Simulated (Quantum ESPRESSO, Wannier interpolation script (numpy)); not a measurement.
# Intrinsic anomalous Nernst conductivity of ordered FePt from Mott's relation, and its range of linearity in temperature

## What is wanted

A transverse heat-flow sensor or thermopile made of tetragonal, ordered FePt uses the current that a temperature gradient drives at right angles to itself and to the magnetisation. The material quantity behind it is the anomalous Nernst conductivity α_xy. This memo obtains it from the computed energy dependence of the anomalous Hall conductivity σ_xy, and asks over what range of temperature a single coefficient α_xy/T will serve.

The convention is J_i = σ_ij E_j + α_ij(−∂_j T). The majority spin points along +z, so the magnetisation points along −z. For magnetisation along +z, both σ_xy and α_xy change sign.

## The model

Let σ₀(E) be the zero-temperature Hall conductivity from the Berry curvature of all states filled up to energy E. At temperature T,

σ(μ, T) = ∫ σ₀(E) (−∂f/∂E) dE

The Nernst conductivity weighs the same function with the energy carried, for carriers of charge −e:

α = −(1/eT) ∫ σ₀(E) (E − μ) (−∂f/∂E) dE

Now σ₀ is expanded about μ. The constant term drops out because the window is odd. The linear term needs

∫ (E − μ)² (−∂f/∂E) dE = (π²/3)(k_BT)²

which gives Mott's relation,

α = −(π²/3)(k_B²T/e) dσ/dE at E = μ

The next term holds the third derivative of σ₀ and grows as T³. The approximation is therefore that σ₀ is nearly straight over the thermal window, whose two lobes peak about 1.5 k_BT from μ and reach to about 5 k_BT.

The bands are held rigid at their zero-temperature form, and only the intrinsic part is kept, without skew scattering or side jumps.

## Data

| quantity | symbol | value | unit | origin |
| --- | --- | --- | --- | --- |
| energy step of the table | h | 0.05 | eV | from the table |
| temperature | T | 300 | K | temperature of the reference calculation |
| second temperature | T_2 | 150 | K | chosen condition |
| cell volume | V | 27.59 | Å³ | from the cell |
| σ_xy at the Fermi level on the next coarser mesh (60×60×48), as a measure of convergence | σ_coarse | −802.9 | S/cm | computed [1] |
| root-mean-square miss of the Wannier interpolation on the bands | δE | 18 | meV | computed [1] |

[1] Computed: Quantum ESPRESSO and Wannier90, PBE, k mesh 8×8×6, smearing 0.05 eV.

Constants: k_B = 8.6173×10⁻⁵ eV/K; k_B = 1.3806×10⁻²³ J/K; e = 1.6022×10⁻¹⁹ C; G_0 = 7.7481×10⁻⁵ S.

The cell is the measured one, not relaxed; the starting structure came from the Crystallography Open Database. The k mesh 8×8×6 in the source lines is that of the self-consistent calculation. The Wannier functions were built on a coarser one, and a numpy script carried out the sums over the interpolated bands. The Hall conductivity was computed with the PBE functional and spin-orbit coupling:

σ_xy against the chemical potential (rigid bands), from the Fermi level (computed: Quantum ESPRESSO and Wannier90, PBE, k mesh 8×8×6, smearing 0.05 eV, spin-orbit coupling, Wannier-interpolated Berry curvature on 90×90×72 points, occupations at 300 K, majority spin along Cartesian (0, 0, 1)):

| μ − E_F (eV) | σ_xy (S/cm) |
| --- | --- |
| −0.1000 | −908.5 |
| −0.05000 | −882.9 |
| 0 | −841.5 |
| 0.05000 | −788.7 |
| 0.1000 | −746.9 |

## Working

**Slope.** The central difference over one step on each side gives

σ′ ≈ [σ(+h) − σ(−h)]/(2h) = [−788.7 − (−882.9)]/(2 × 0.05) = 94.20/0.1 = 942.0 S/(cm eV)

The five-point formula uses the outer values as well:

σ′₅ = {8[σ(+h) − σ(−h)] − [σ(+2h) − σ(−2h)]}/(12h)

σ′₅ = (8 × 94.20 − 161.6)/(12 × 0.05) = 592.0/0.6 = 986.7 S/(cm eV)

**Prefactor at 300 K.** With k_B in eV/K, dividing one eV by e leaves one volt:

P = (π²/3) k_B²T/e = (π²/3) × (8.6173×10⁻⁵)² × 300 = 7.329×10⁻⁶ V eV/K

**Nernst conductivity at 300 K.** The factor 100 turns S/cm into S/m, and V × S = A:

α = −7.329×10⁻⁶ × 942.0 × 100 = −0.690 A/(m K)

α₅ = −7.329×10⁻⁶ × 986.7 × 100 = −0.723 A/(m K)

**Linear law.** The first value corresponds to

α/T = −0.690/300 ≈ −2.3×10⁻³ A/(m K²)

and at 150 K to

α(T₂) = −0.690 × 150/300 = −0.345 A/(m K)

**Check of scale.** With Planck's constant h_P = 6.6261×10⁻³⁴ J s and the mean cell length V^(1/3) = 3.022 Å, the natural unit of α is

α₀ = k_B e/(h_P V^(1/3)) = 3.338×10⁻⁹/(3.022×10⁻¹⁰) = 11.0 A/(m K)

The Hall conductivity in its own natural unit, e²/h_P = G₀/2 per cell length, is

σ̃ = −841.5 × 100 × 3.022×10⁻¹⁰/(7.7481×10⁻⁵/2) = −0.656

The Hall effect is thus of natural size, while α is only about 6 % of its unit: σ_xy is large but changes little over an energy of k_BT.

## Comparison with the full integral

| quantity | model | reference value | unit | model less reference |
| --- | --- | --- | --- | --- |
| α_xy at T, central difference | −0.690 | −0.710 (a) | A/(m K) | +0.020 (+2.8 %) |
| α_xy at T, five-point slope | −0.723 | −0.710 (a) | A/(m K) | −0.013 (−1.8 %) |
| α_xy at the second temperature | −0.345 | −0.340 (a) | A/(m K) | −0.0050 (−1.5 %) |

(a) Full calculation: the same bands, integral over the Fermi window carried out on a fine energy grid.

The reference uses the same interpolated bands, so it tests the expansion, but neither the functional nor the interpolation. At 300 K the two difference formulas bracket it, which is agreement within the doubt of the numerical slope.

Much of that agreement is built in. The tabulated σ is already smeared at 300 K, and h is about 2 k_BT. Writing w(E − μ) for −∂f/∂E, the central difference weighs σ₀ with

[w(E − μ − h) − w(E − μ + h)]/(2h)

whereas the full integral, divided by the Mott prefactor, uses

3(E − μ) w(E − μ)/(π²k_B²T²)

Both are odd, have the same first moment, and have lobes of similar position and width. The estimate is therefore a good stand-in for the integral at 300 K, but it doesn't show that σ₀ itself is straight near the Fermi level.

## Range of the linear law

The full integral at other temperatures shows that σ₀ is not straight there:

For reference: α_xy/T from the full integral at other temperatures (full calculation: the same bands):

| T (K) | α/T (10⁻³ A/(m K²)) |
| --- | --- |
| 50 | 2.34 |
| 100 | −0.530 |
| 200 | −2.58 |
| 400 | −2.19 |
| 500 | −2.14 |

From 150 to 500 K, the tabulated α/T stays within about 12 % of −2.3×10⁻³ A/(m K²). At 100 K it has fallen to about a quarter of that, and at 50 K its sign is reversed. The close hit at 150 K lies on this steep passage between 100 and 200 K and is partly luck.

This is the reverse of what the Sommerfeld expansion leads one to expect, since it should improve on cooling. The linear range found here is one in which the thermal window averages over fine structure in σ₀. The true low-temperature Mott regime, if the bands have one, lies below the range where α/T settles.

The reversed sign at 50 K should not be used for design. There k_BT is about 4 meV, while the interpolated bands miss the directly computed ones by 18 meV (root mean square), and at worst by several times as much. Even at 150 K, k_BT is still smaller than the typical miss, so the lower end of the linear range is a result for these interpolated bands and not yet one for FePt. The fine structure may be real or may come from the interpolation and the k mesh.

## Answer and its doubt

For design, take α_xy ≈ −0.7 A/(m K) at 300 K as the intrinsic value at this level of theory. In the interpolated bands it is roughly proportional to T from about 150 to 500 K, though the lower end of that range is not secure. Three points bear on the doubt:

- **k mesh.** Going from the coarser mesh to the one used moves σ_xy at the Fermi level by about 39 S/cm, against the difference of 94.20 S/cm that fixes the slope. A uniform shift cancels in the slope, and a comparison at one energy can't show how much of this shift is uniform, so it sets no error on α. The direct test is to compare α itself from mesh to mesh. It was also computed on coarser meshes, but those values are left out here.
- **Fermi level.** Centring the difference 0.05 eV lower replaces 94.20 by about 67 S/cm and weakens α by about 30 %; centring it 0.05 eV higher changes almost nothing. Errors of roughly 0.1 eV in d-band positions are ordinary for PBE in such a metal, so the magnitude is uncertain by tens of per cent. The calculation also has a doubt of its own here: between the self-consistent run and the interpolated bands, the Fermi level moved by more than one step of the table. The sign survives any rigid shift within the table.
- **Interpolation.** At 300 K, k_BT is not far above the typical band miss of 18 meV and well below the worst one. The tables don't show how near the Fermi level the large misses lie or what they do to α, so no error is given for them.

Towards 500 K the loss of magnetisation, absent from the model, will probably weaken the effect and may end the linear law earlier in a real film.

## What would do better

A device voltage needs more than α_xy. Setting J = 0 gives E = ρα∇T, with ρ the inverse of σ, and hence

S_xy = ρ_xx α_xy + ρ_xy α_yy

The resistivities and the Seebeck effect should therefore be measured on the same film. Films of different disorder would help to expose the scattering contributions.

The next calculation should repeat σ₀(E) with Wannier functions built on a denser k mesh, a closer fit of the bands near the Fermi level and a denser mesh for the sums, and should list α itself for each mesh. If the low-temperature structure is an artefact, α/T at 50 K will move from positive to negative; at 300 K the sign of the change can't be foretold.

After that would come bands with better treated correlation in the Fe d shell. If this narrows the bands by a common factor z < 1 about the Fermi level and leaves the states unchanged, σ₀(E) becomes σ₀(E/z) and its slope grows by 1/z. Because α/T is nearly flat above 300 K, the relatively wider thermal window would take back only part of this gain, and α_xy at room temperature would become more negative.

Wall times in the study that this comes from, which may hold more runs than are used here (PBE, spin-orbit, FePt, 2 atoms, cutoff 1047.6 eV), on shared hosts:

| program | run | k-mesh | hardware | runs | wall time |
| --- | --- | --- | --- | --- | --- |
| Quantum ESPRESSO's pw.x | SCF | 8×8×6 | 4 MPI ranks of Intel Xeon at 2.70GHz | 5 | 58 s to 1.7 min each |
| Quantum ESPRESSO's pw.x | states at fixed density | 5×5×4 | 4 MPI ranks of Intel Xeon at 2.70GHz | 1 | 2.7 min |
| Wannier interpolation script | sums over meshes up to 90×90×72 | 5×5×4 | 4 threads of Intel Xeon at 2.70GHz | 1 | 2.4 min |

Each time is that of one step. Some steps read the files of earlier runs, which need not all be listed here.

[This study's Quantum ESPRESSO runs used version 7.5.]
